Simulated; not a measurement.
**V_Zn-H (+1) in a 54-atom cell of ZnS (F-43m)**

How does the lattice of ZnS (F-43m) respond to V_Zn-H at charge +1, and which states lie at the filling edge? The model is a cell of 54 host atoms with 1 Zn taken out and 1 H put in.

Method: plane-wave PAW DFT, r2SCAN; relaxation and single points of a defect supercell at fixed charge in a uniform background.

## (1) The starting structure

The cell holds 54 atoms: 26 Zn, 27 S and 1 H. Its edges and angles: a = 11.435 Å, b = 11.435 Å, c = 11.435 Å, α = 60.0°, β = 60.0°, γ = 60.0°. It derives from ZnS (space group F-43m). Nearest the centre at fractional (0.667, 0.333, 0.667): H54 at 0.83 Å, S22 at 2.33 Å, S40 at 2.33 Å, S24 at 2.33 Å, S28 at 2.33 Å, Zn43 at 3.81 Å, Zn35 at 3.81 Å, Zn11 at 3.81 Å. The cell carries charge +1.

As a file:

```xyz
54
Lattice="0.0000 8.0855 8.0855 8.0855 0.0000 8.0855 8.0855 8.0855 0.0000" Properties=species:S:1:pos:R:3 pbc="T T T"
Zn    0.0000    0.0000    0.0000
S     4.0427    4.0427    4.0427
Zn    2.6952    2.6952    0.0000
S     6.7379    6.7379    4.0427
Zn    5.3903    5.3903    0.0000
S     9.4331    9.4331    4.0427
Zn    2.6952    0.0000    2.6952
S     6.7379    4.0427    6.7379
Zn    5.3903    2.6952    2.6952
S     9.4331    6.7379    6.7379
Zn    8.0855    5.3903    2.6952
S    12.1282    9.4331    6.7379
Zn    5.3903    0.0000    5.3903
S     9.4331    4.0427    9.4331
Zn    8.0855    2.6952    5.3903
S    12.1282    6.7379    9.4331
Zn   10.7806    5.3903    5.3903
S    14.8234    9.4331    9.4331
Zn    0.0000    2.6952    2.6952
S     4.0427    6.7379    6.7379
Zn    2.6952    5.3903    2.6952
S     6.7379    9.4331    6.7379
Zn    5.3903    8.0855    2.6952
S     9.4331   12.1282    6.7379
Zn    2.6952    2.6952    5.3903
S     6.7379    6.7379    9.4331
Zn    5.3903    5.3903    5.3903
S     9.4331    9.4331    9.4331
Zn    8.0855    8.0855    5.3903
S    12.1282   12.1282    9.4331
Zn    5.3903    2.6952    8.0855
S     9.4331    6.7379   12.1282
Zn    8.0855    5.3903    8.0855
S    12.1282    9.4331   12.1282
Zn   10.7806    8.0855    8.0855
S    14.8234   12.1282   12.1282
Zn    0.0000    5.3903    5.3903
S     4.0427    9.4331    9.4331
Zn    2.6952    8.0855    5.3903
S     6.7379   12.1282    9.4331
Zn    5.3903   10.7806    5.3903
S     9.4331   14.8234    9.4331
Zn    2.6952    5.3903    8.0855
S     6.7379    9.4331   12.1282
Zn    5.3903    8.0855    8.0855
S     9.4331   12.1282   12.1282
S    12.1282   14.8234   12.1282
Zn    5.3903    5.3903   10.7806
S     9.4331    9.4331   14.8234
Zn    8.0855    8.0855   10.7806
S    12.1282   12.1282   14.8234
Zn   10.7806   10.7806   10.7806
S    14.8234   14.8234   14.8234
H     7.6044   10.2996    7.6044
```

The host's dielectric constants go in as inputs: 6.09 for the electrons alone, 9.21 with the ions, computed on the host (DFPT, PBEsol, on the r2SCAN cell), and a cell off the functional's own equilibrium shifts the ionic part.

The cell's shortest repeat is 11.4 Å.

The total moment is held at 2 μB.

## (2) Relaxing the atoms, r2SCAN

Random displacements of about 0.05 Å break the site symmetry at the start, so that the relaxation can reach a distorted minimum if there is one. Forces are taken at one point at (¼, ¼, ¼). The cell holds 1 electron fewer than the neutral one, with a uniform background that keeps it neutral on the whole. The moment is locked at 2 μB to get this spin state; other moments, where tried, are runs of their own.

qp1_M2.relax/input.yaml reads:

```yaml
crystal:
  lattice:
    - [0.0, 2.69516123, 2.69516123]
    - [2.69516123, 0.0, 2.69516123]
    - [2.69516123, 2.69516123, 0.0]
  atoms:
    - { symbol: Zn, position: [0.0, 0.0, 0.0] }
    - { symbol: S, position: [0.75, 0.75, 0.75] }
  supercell: [3, 3, 3]
  defects:
    - { vacancy: 46 }
    - { interstitial: { symbol: H, position: [0.636917, 0.303584, 0.636917] } }
total_charge: 1
basis:
  ecutwfc: 500
  xc_grid: 2
hamiltonian:
  xc: r2scan
  pseudopotentials: { kind: paw, paw: { folder: soft_1 } }
kpoints:
  mp_grid: { grid: [1, 1, 1], shift: [0.25, 0.25, 0.25] }
magnetization:
  spin_polarized: true
  initial_magnetization: 2
  spin_locking: { lock_magnetization: hard }
scf:
  occupations: { method: fixed }
  max_iter: 100
output:
  forces: true
  charged_corrections:
    epsilon: 6.09
    static_epsilon: 9.21
    defect_position: [0.666667, 0.333333, 0.666667]
relax:
  f_tol: 0.02
  max_steps: 80
  random_displacement: { amplitude: 0.05, seed: 8979 }
checkpoint:
  write: "../qp1_M2.relax.run"
  compress: false
  write_wavefunctions: true
  write_every: 100000
```

The run is started by

```console
> dft run input.yaml --threads 4 --pin off --max-ram 15073MiB --backend cpu --events-out ev --progress --plain --runs-dir out
```

Numbers of over 12 decimals in the logs are rounded to 6 here.

Output:

```text
[... repeated set-up lines and file paths are left out, and long positions are rounded to six places ...]
Warning: This run holds its total moment fixed (magnetization.spin_locking.lock_magnetization: hard) and mixes its density by anderson or broyden (scf.mixing.algorithm, typed or taken by auto). [...]
Engine: dft, aarch64-unknown-linux-gnu
Pseudopotentials: kind: paw
Pseudopotential: Zn, paw, valence charge 12, recommended cutoff 500 eV (meta_gga), soft_1/Zn.paw
Pseudopotential: S, paw, valence charge 6, recommended cutoff 500 eV (meta_gga), soft_1/S.paw
Pseudopotential: H, paw, valence charge 1, recommended cutoff 500 eV (meta_gga), soft_1/H.paw
Functional definition: r2SCAN
  parameter k0 = 0.174
  parameter k1 = 0.065
  parameter a1 = 4.9479
  exchange = r2scan_x(k0 = k0, k1 = k1, a1 = a1)
  correlation = r2scan_c
Crystal: 54 atoms, lattice volume = 1057.178 Å³
Basis set: ecut = 500 eV, 26813 PW (Γ), exchange–correlation on 180×180×180 points (8 copies of the dense FFT grid, shifted against one another)
Bands: 292, of which v1, the nominal top of the filled ones, is band 237 counted from 1 (236 counted from 0)
Symmetry: 1 space group operations
k-points: 1
Non-local potential: Zn, projectors of the file, l = 0: 2, l = 1: 2, l = 2: 3, l = 3: 1
Non-local potential: S, projectors of the file, l = 0: 2, l = 1: 2, l = 2: 1
Non-local potential: H, projectors of the file, l = 0: 2, l = 1: 1
PAW form: soft (Blöchl's): semilocal exchange-correlation on the pseudo side does not see the compensation charge
PAW frozen core: Zn, regenerated for the run's functional (the file was generated under x = pbe(κ = 0.804, μ = 0.219515), c = pbe(β = 0.066725))
PAW frozen core: S, regenerated for the run's functional (the file was generated under x = pbe(κ = 0.804, μ = 0.219515), c = pbe(β = 0.066725))
PAW one-centre angular grid: Zn, 590 points (default); XC on 160 Gauss nodes
PAW one-centre angular grid: S, 302 points (default); XC on 160 Gauss nodes
PAW one-centre angular grid: H, 302 points (default); XC on 160 Gauss nodes
Initial density: superposition of atomic densities (chi_scale 0.1, normalization cell, long waves kept (reshape's long-wave potential 0.17 eV rms))
Starting moments: Σ|m| = 2 μB on 54 of 54 sites
Initial wavefunctions: pseudopotential atomic-orbital guess
Functional: x = r2scan, c = r2scan; τ floored in thin density (d = 2e-4 eV/Å³)
SCF iter   1: F=—  HF=-110995.801398 eV  |F-HF|=—  |Δ(HF+E_count)|=         —  Δρ=3.32e-2 (↑2.91e-2 ↓3.32e-2)  dr2=2.35e1  dr2_τ=1.07e-1  dr2_m=2.24e-1  M=2.000 μB ∫|m|=2.074 μB  β_m=1.20  ethr=3.10e-3  ⟨swp⟩=5.0  Hψ=2140  notcnv=0  defer=94
preconditioner: auto → Resta (q_TF=auto, 2.387 Å⁻¹)  ε∞=5.3  [insulator: Δε(μ)=0.521 eV  Ē_g=12.009 eV  n_scr=258 (ndim 8)  ℏωp=24.9 eV  f_vac=0.001  ε∞_Penn≈5.3]
spin=Collinear: Resta preconditioning applied to the charge; magnetization (m = ρ↑ − ρ↓) channel mixes plain (no charge-response kernel on spin).
SCF iter   2: F=—  HF=-110992.817839 eV  |F-HF|=—  |Δ(HF+E_count)|=    2.98e0  Δρ=1.75e-2 (↑1.75e-2 ↓1.69e-2)  dr2=8.99e0  dr2_τ=1.45e-2  dr2_m=5.71e-3  M=2.000 μB ∫|m|=2.265 μB  β_m=1.20  ethr=3.10e-3  ⟨swp⟩=2.0  Hψ=938  notcnv=0  defer=104  κ⁻¹=1.0e0(r=1)
SCF iter   3: F=—  HF=-110992.235207 eV  |F-HF|=—  |Δ(HF+E_count)|=   5.83e-1  Δρ=6.00e-3 (↑6.00e-3 ↓5.94e-3)  dr2=1.37e0  dr2_τ=5.84e-3  dr2_m=1.98e-2  M=2.000 μB ∫|m|=2.308 μB  β_m=1.20  ethr=1.90e-3  ⟨swp⟩=2.0  Hψ=939  notcnv=0  defer=105  κ⁻¹=5.3e-2(r=2)
SCF iter   4: F=—  HF=-110992.241684 eV  |F-HF|=—  |Δ(HF+E_count)|=   6.48e-3  Δρ=4.37e-3 (↑3.54e-3 ↓4.37e-3)  dr2=8.03e-1  dr2_τ=2.22e-3  dr2_m=1.32e-2  M=2.000 μB ∫|m|=2.275 μB  β_m=1.20  ethr=2.89e-4  ⟨swp⟩=3.0  Hψ=984  notcnv=0  defer=106  κ⁻¹=1.5e-2(r=3)
SCF iter   5: F=—  HF=-110992.264152 eV  |F-HF|=—  |Δ(HF+E_count)|=   2.25e-2  Δρ=2.97e-3 (↑2.96e-3 ↓2.97e-3)  dr2=4.47e-1  dr2_τ=8.49e-4  dr2_m=1.71e-3  M=2.000 μB ∫|m|=2.279 μB  β_m=1.20  ethr=1.69e-4  ⟨swp⟩=2.0  Hψ=910  notcnv=0  defer=106  κ⁻¹=7.3e-3(r=4)
SCF iter   6: F=—  HF=-110992.347143 eV  |F-HF|=—  |Δ(HF+E_count)|=   8.30e-2  Δρ=3.16e-3 (↑1.20e-3 ↓3.16e-3)  dr2=3.52e-1  dr2_τ=2.89e-3  dr2_m=2.49e-2  M=2.000 μB ∫|m|=2.319 μB  β_m=1.20  ethr=9.43e-5  ⟨swp⟩=3.0  Hψ=916  notcnv=0  defer=106  κ⁻¹=7.4e-4(r=5)
SCF iter   7: F=—  HF=-110992.334923 eV  |F-HF|=—  |Δ(HF+E_count)|=   1.22e-2  Δρ=1.15e-3 (↑9.75e-4 ↓1.15e-3)  dr2=4.55e-2  dr2_τ=3.15e-4  dr2_m=1.90e-3  M=2.000 μB ∫|m|=2.273 μB  β_m=1.20  ethr=7.43e-5  ⟨swp⟩=2.0  Hψ=987  notcnv=0  defer=106  κ⁻¹=5.5e-4(r=6)
SCF iter   8: F=—  HF=-110992.333225 eV  |F-HF|=—  |Δ(HF+E_count)|=   1.70e-3  Δρ=7.51e-4 (↑6.76e-4 ↓7.51e-4)  dr2=1.29e-2  dr2_τ=4.73e-5  dr2_m=9.34e-5  M=2.000 μB ∫|m|=2.266 μB  β_m=1.20  ethr=9.60e-6  ⟨swp⟩=3.0  Hψ=918  notcnv=0  defer=106  κ⁻¹=2.7e-4(r=7)
SCF iter   9: F=—  HF=-110992.330332 eV  |F-HF|=—  |Δ(HF+E_count)|=   2.89e-3  Δρ=1.76e-4 (↑1.71e-4 ↓1.76e-4)  dr2=1.05e-3  dr2_τ=7.36e-6  dr2_m=2.10e-5  M=2.000 μB ∫|m|=2.267 μB  β_m=1.20  ethr=2.72e-6  ⟨swp⟩=2.0  Hψ=960  notcnv=0  defer=106  κ⁻¹=3.8e-5(r=8)
SCF iter  10: F=—  HF=-110992.331644 eV  |F-HF|=—  |Δ(HF+E_count)|=   1.31e-3  Δρ=1.47e-4 (↑1.26e-4 ↓1.47e-4)  dr2=6.29e-4  dr2_τ=3.85e-6  dr2_m=1.62e-5  M=2.000 μB ∫|m|=2.269 μB  β_m=1.20  ethr=2.22e-7  ⟨swp⟩=2.5  Hψ=1035  notcnv=0  defer=105  κ⁻¹=3.0e-5(r=8)
SCF iter  11: F=—  HF=-110992.332420 eV  |F-HF|=—  |Δ(HF+E_count)|=   7.75e-4  Δρ=9.29e-5 (↑8.91e-5 ↓9.29e-5)  dr2=2.51e-4  dr2_τ=1.19e-6  dr2_m=6.12e-6  M=2.000 μB ∫|m|=2.270 μB  β_m=1.20  ethr=1.33e-7  ⟨swp⟩=2.0  Hψ=955  notcnv=0  defer=106  κ⁻¹=1.8e-5(r=8)
SCF iter  12: F=—  HF=-110992.332396 eV  |F-HF|=—  |Δ(HF+E_count)|=   2.37e-5  Δρ=8.39e-5 (↑8.39e-5 ↓8.14e-5)  dr2=1.91e-4  dr2_τ=5.11e-7  dr2_m=6.44e-7  M=2.000 μB ∫|m|=2.269 μB  β_m=1.20  ethr=5.30e-8  ⟨swp⟩=2.0  Hψ=699  notcnv=0  defer=106  κ⁻¹=4.3e-6(r=8)
SCF iter  13: F=—  HF=-110992.332431 eV  |F-HF|=—  |Δ(HF+E_count)|=   3.48e-5  Δρ=4.22e-5 (↑2.48e-5 ↓4.22e-5)  dr2=5.77e-5  dr2_τ=5.70e-7  dr2_m=4.42e-6  M=2.000 μB ∫|m|=2.269 μB  β_m=1.20  ethr=4.02e-8  ⟨swp⟩=2.0  Hψ=909  notcnv=0  defer=106  κ⁻¹=1.6e-6(r=8)
SCF iter  14: F=—  HF=-110992.332431 eV  |F-HF|=—  |Δ(HF+E_count)|=   2.41e-7  Δρ=2.24e-5 (↑1.40e-5 ↓2.24e-5)  dr2=1.72e-5  dr2_τ=6.49e-8  dr2_m=4.24e-7  M=2.000 μB ∫|m|=2.270 μB  β_m=1.20  ethr=1.22e-8  ⟨swp⟩=2.0  Hψ=910  notcnv=0  defer=106  κ⁻¹=6.7e-6(r=8)
SCF iter  15: F=—  HF=-110992.332422 eV  |F-HF|=—  |Δ(HF+E_count)|=   9.19e-6  Δρ=1.11e-5 (↑1.02e-5 ↓1.11e-5)  dr2=3.10e-6  dr2_τ=2.19e-8  dr2_m=6.99e-8  M=2.000 μB ∫|m|=2.269 μB  β_m=1.20  ethr=2.11e-9  ⟨swp⟩=4.0  Hψ=1961  notcnv=0  κ⁻¹=2.5e-5(r=8)
[...]
SCF iter   6: F=—  HF=-110993.250168 eV  |F-HF|=—  |Δ(HF+E_count)|=   1.95e-7  Δρ=6.51e-6 (↑6.51e-6 ↓6.29e-6)  dr2=1.65e-6  dr2_τ=1.07e-8  dr2_m=5.56e-8  M=2.000 μB ∫|m|=2.277 μB  β_m=1.20  ethr=3.25e-9  ⟨swp⟩=2.0  Hψ=920  notcnv=0  defer=97  κ⁻¹=4.0e-4(r=5)
SCF iter   7: F=—  HF=-110993.250169 eV  |F-HF|=—  |Δ(HF+E_count)|=   5.68e-7  Δρ=4.49e-6 (↑3.36e-6 ↓4.49e-6)  dr2=1.08e-6  dr2_τ=4.35e-9  dr2_m=2.85e-8  M=2.000 μB ∫|m|=2.277 μB  β_m=1.20  ethr=3.49e-10  ⟨swp⟩=2.0  Hψ=929  notcnv=0  defer=97  κ⁻¹=3.3e-4(r=6)
SCF iter   8: F=—  HF=-110993.250169 eV  |F-HF|=—  |Δ(HF+E_count)|=   3.83e-8  Δρ=2.08e-6 (↑1.57e-6 ↓2.08e-6)  dr2=2.03e-7  dr2_τ=1.04e-9  dr2_m=6.79e-9  M=2.000 μB ∫|m|=2.277 μB  β_m=1.20  ethr=2.27e-10  ⟨swp⟩=2.0  Hψ=917  notcnv=0  defer=97  κ⁻¹=1.3e-4(r=7)
SCF iter   9: F=—  HF=-110993.250169 eV  |F-HF|=—  |Δ(HF+E_count)|=   2.31e-8  Δρ=1.86e-6 (↑9.29e-7 ↓1.86e-6)  dr2=1.60e-7  dr2_τ=8.94e-10  dr2_m=6.08e-9  M=2.000 μB ∫|m|=2.277 μB  β_m=1.20  ethr=2.11e-11  ⟨swp⟩=4.0  Hψ=2005  notcnv=0  κ⁻¹=3.0e-5(r=8)
SCF iter  10: F=—  HF=-110993.250169 eV  |F-HF|=—  |Δ(HF+E_count)|=   1.43e-9  Δρ=1.03e-6 (↑6.88e-7 ↓1.03e-6)  dr2=4.48e-8  dr2_τ=3.42e-10  dr2_m=1.88e-9  M=2.000 μB ∫|m|=2.277 μB  β_m=1.20  ethr=2.11e-11  ⟨swp⟩=2.0  Hψ=1978  notcnv=0  κ⁻¹=7.2e-5(r=8)
SCF iter  11: F=-110993.250169 eV  HF=-110993.250169 eV  |F-HF|=1.31e-10  |Δ(HF+E_count)|=   2.97e-9  Δρ=4.60e-7 (↑3.29e-7 ↓4.60e-7)  dr2=8.25e-9  dr2_τ=4.65e-11  dr2_m=2.86e-10  M=2.000 μB ∫|m|=2.277 μB  ethr=9.46e-12  ⟨swp⟩=3.5  Hψ=1531  notcnv=0
SCF 6 converged in 11 iterations: F = -110993.250169 eV  dr2 = 8.25e-9
relax step   6: F+E_penalty+E_count = -110993.25016902 eV  Δ(F+E_penalty+E_count) = -4.311e-4 eV  max|allowed force component| = 2.012e-3 eV/Å  Δτ_max = 0.0042 Å  (11 SCF iters, accepted)
NSCF: frozen V_eff on 1 k-points
the band table was solved once a step of the walk had ended and its energy, with any forces and stress, was formed, with the checks that follow a solve (2637 applications of the Hamiltonian). They found nothing against the state; [...]
iter 1 solved again at ethr=1.73e-12 eV; its pass at ethr=3.10e-3 eV (dr2=8.18e-9 eV) is discarded
SCF iter   1: F=—  HF=-110993.250169 eV  |F-HF|=—  |Δ(HF+E_count)|=         —  Δρ=4.61e-7 (↑3.29e-7 ↓4.61e-7)  dr2=8.31e-9  dr2_τ=4.69e-11  dr2_m=2.86e-10  M=2.000 μB ∫|m|=2.277 μB  β_m=1.20  ethr=1.73e-12  ⟨swp⟩=2.0  Hψ=2096  notcnv=0
SCF iter   2: F=-110993.250169 eV  HF=-110993.250169 eV  |F-HF|=1.24e-9  |Δ(HF+E_count)|=   1.76e-9  Δρ=3.19e-7 (↑2.71e-7 ↓3.19e-7)  dr2=6.26e-9  dr2_τ=1.25e-11  dr2_m=3.13e-11  M=2.000 μB ∫|m|=2.277 μB  ethr=1.73e-12  ⟨swp⟩=3.0  Hψ=1070  notcnv=0
SCF 7 converged in 2 iterations: F = -110993.250169 eV  dr2 = 6.26e-9
NSCF: frozen V_eff on 1 k-points
the band table was solved once a step of the walk had ended and its energy, with any forces and stress, was formed, with the checks that follow a solve (1775 applications of the Hamiltonian). They found nothing against the state; [...]
SCF converged after 2 iterations
Stability not checked: this state was not tested for a lower state beside it, because the mixer in use, unlike msr1, does not test its closes by its own steps (another_mixer; see scf.mixing.algorithm and scf.lower_state_search)
Magnetization: 2.0000 μB (238.0000 up, 236.0000 down)
Absolute magnetization: 2.2880 μB (∫|ρ↑−ρ↓|, with the PAW one-centre terms)
Spin contamination: 0.0055 ħ² per cell (⟨S²⟩ above its minimum at these occupations)
Per-site moments (μB) at R_I (Å): [(0.00308851, 0.959955), (0.083441, 0.959807), (0.00195418, 0.958412), [... 51 left out ...]
Free energy (F): -110993.250169 eV
Harris-Foulkes:  -110993.250169 eV  (|F-HF|=1.24e-9)
Internal energy: -110993.250169 eV  (E = F + TS)
E sigma→0 (E₀):  -110993.250169 eV
Fermi energy:    5.292486 (↑ 5.292486, ↓ 5.145247) eV
--- Per-component energies (eV) ---
  E_band       = -147.430660
  E_kinetic    = 6655.362804
  E_local      = -60187.510735  (includes V_loc(G=0)·N_el)
  E_nonlocal   = 22405.570346
  E_hartree    = 23072.389081
  E_xc         = -4084.016013
  E_vxc        = -3738.214369  (∫ρ·V_xc dr)
  E_paw        = -66479.597672  (= ΣΔE_a)
  E_vpaw       = -11609.272490  (= ΣTr[D̂ρ^β])
  E_aug_tail   = 0.001728  (compensation charges beyond the density's cutoff)
  E_vtau       = 181.852476  (kinetic-family band-sum trace: ∫τ·v_τ [+ j·A + Jᵃ·Aᵃ] dr)
  E_ewald      = -32367.737969
  E_core_change = -7.711740  (= ΣΔE_core)
  E_smearing   = -0.000000  (= −TS)
  E_closure    = -0.000000  (closes the sum)
  E_deformation_potential = 11.722545  (in the stress; not in F)
  Σ components = -110993.250169   (vs F -110993.250169, Δ=0.00e0)
--- Forces (eV/Å), atoms counted from 1 ---
  atom   1  Zn     0.00050205    -0.00038060    -0.00001623
  atom   2  S     -0.00044377    -0.00015255     0.00008983
  [... 8 atoms left out ...]
  atom  11  Zn     0.00021193     0.00020719     0.00053703
  [... 10 atoms left out ...]
  atom  22  S      0.00040384    -0.00008545     0.00053496
  [... 1 atom left out ...]
  atom  24  S     -0.00092351    -0.00061859     0.00101036
  atom  25  Zn     0.00023583     0.00021508    -0.00044163
  [... 2 atoms left out ...]
  atom  28  S     -0.00121823     0.00171155    -0.00169506
  [... 6 atoms left out ...]
  atom  35  Zn     0.00004737    -0.00075261     0.00159541
  [... 4 atoms left out ...]
  atom  40  S      0.00117831    -0.00109187    -0.00198217
  [... 2 atoms left out ...]
  atom  43  Zn     0.00070491     0.00079319    -0.00063050
  [... 8 atoms left out ...]
  atom  52  Zn     0.00023668    -0.00083395     0.00072999
  [... 1 atom left out ...]
  atom  54  H     -0.00064336    -0.00098550    -0.00047727
  max |Σ_I F_I| component: 1.37e-3 eV/Å
--- Charged-cell corrections in eV (Makov–Payne, q = +1.000 e, ε = 9.210) ---
  F (periodic)     = -110993.250169  (uncorrected; the corrections below are reported, never added to it)
  E_corr1          = +0.221642  (monopole, q²α_M/2εL)
  F Makov-Payne    = -110993.028527  (F + E_corr1; no measured alignment; for a localised charge, not one spread in a band: unchecked)
  no potential alignment in this run, which stands beside a crystal: run the host's input off dft write-host-input, and read the two finished runs by dft place-levels (neither reads a slab, a wire or a sheet, whose cell leaves a vacuum)
--- Band table (eV) ---
  k-point 0 ↑: bands = ["-8.6290", "-8.2151", "-7.8839", "-7.7258", [... 284 left out ...] "12.5100", "12.7316", "12.7317", "12.8329"]
  k-point 0 ↓: bands = ["-8.5945", "-8.1537", "-7.8242", "-7.6589", [... 284 left out ...] "12.5351", "12.7490", "12.7491", "12.8595"]
--- Relaxed structure (6 steps of the walk, 6 accepted, 0 SCFs on fresh bases) ---
  F+E_penalty+E_count = -110993.25016902 eV   max|allowed force component| = 2.012e-3 eV/Å
  atoms:
    - { symbol: Zn, position: [-0.000351, 0.001195, -0.000109] }
    - { symbol: S, position: [0.250444, 0.250524, 0.250680] }
    [... 8 atoms left out ...]
    - { symbol: Zn, position: [-0.003010, 0.332752, 0.665944] }
    [... 10 atoms left out ...]
    - { symbol: S, position: [0.577976, 0.245034, 0.578271] }
    [... 1 atom left out ...]
    - { symbol: S, position: [0.582822, 0.249887, 0.917920] }
    - { symbol: Zn, position: [0.336288, 0.333967, -0.001490] }
    [... 2 atoms left out ...]
    - { symbol: S, position: [0.582779, 0.584865, 0.582996] }
    [... 6 atoms left out ...]
    - { symbol: Zn, position: [0.336236, 0.665330, 0.667158] }
    [... 4 atoms left out ...]
    - { symbol: S, position: [0.917728, 0.249872, 0.583046] }
    [... 2 atoms left out ...]
    - { symbol: Zn, position: [0.665683, 0.332765, -0.002767] }
    [... 8 atoms left out ...]
    - { symbol: Zn, position: [0.665684, 0.664075, 0.665927] }
    [... 1 atom left out ...]
    - { symbol: H, position: [0.626227, 0.293236, 0.626587] }
```

The job ended after 7.8 min (4 threads of Arm Neoverse V2, shared host; peak memory 4.8 GiB).

Step by step:

```
step  energy less that of the first step (eV)  largest force component (eV/Å)
   1                                   0.0000                          1.5224
   2                                  -0.6686                          0.8212
   3                                  -0.8930                          0.4626
   4                                  -0.9167                          0.0723
   5                                  -0.9173                          0.0256
   6                                  -0.9177                          0.0020
```

The atoms that moved most (Å, from the sites as typed, ahead of the random displacement, the mean shift of all atoms taken out):

```
atom      dx      dy      dz  length
 H54  -0.168  -0.168  -0.169   0.291
 S22  -0.082  -0.082  -0.082   0.142
Zn29   0.078  -0.049  -0.050   0.105
Zn41  -0.050   0.078  -0.050   0.105
Zn45  -0.049  -0.049   0.078   0.104
Zn43  -0.028  -0.028  -0.012   0.041
Zn11  -0.012  -0.028  -0.028   0.041
Zn52  -0.028  -0.012  -0.028   0.041
```

The largest force component ends at 0.0020 eV/Å, within the tolerance of 0.02 eV/Å. The energy fell by 0.92 eV, counted from the randomly displaced start.

The atoms nearest to the centre after the run:

| atom | distance (Å) |
| --- | --- |
| H54 | 1.126 |
| S40 | 2.344 |
| S24 | 2.346 |
| S28 | 2.348 |
| S22 | 2.478 |
| Zn11 | 3.770 |
| Zn43 | 3.771 |
| Zn52 | 3.772 |
| Zn5 | 3.783 |
| Zn9 | 3.784 |
| Zn37 | 3.784 |
| Zn25 | 3.786 |
| Zn50 | 3.786 |
| Zn35 | 3.787 |

Neighbours of the added atoms: H54: S22 1.35, S24 2.92, S40 2.92 Å.

(Part 1 of 2 ends here.)

[Logs are printed without paths, hosts, clocks, repeated set-up lines and the standing remarks that a program may print on its own settings, such as how far it seeks lower states.]

[Hosts, paths, dates, database ids (printed as entryN), source tags and the programs' standing remarks are cut or masked in the printed files.]

[A defect's name tells the site on which it was built; relaxed atoms can leave that site.]

[For some hosts the program warned that the k-mesh of the response run may be too coarse for force constants and the static dielectric constant; such warnings are not shown here.]
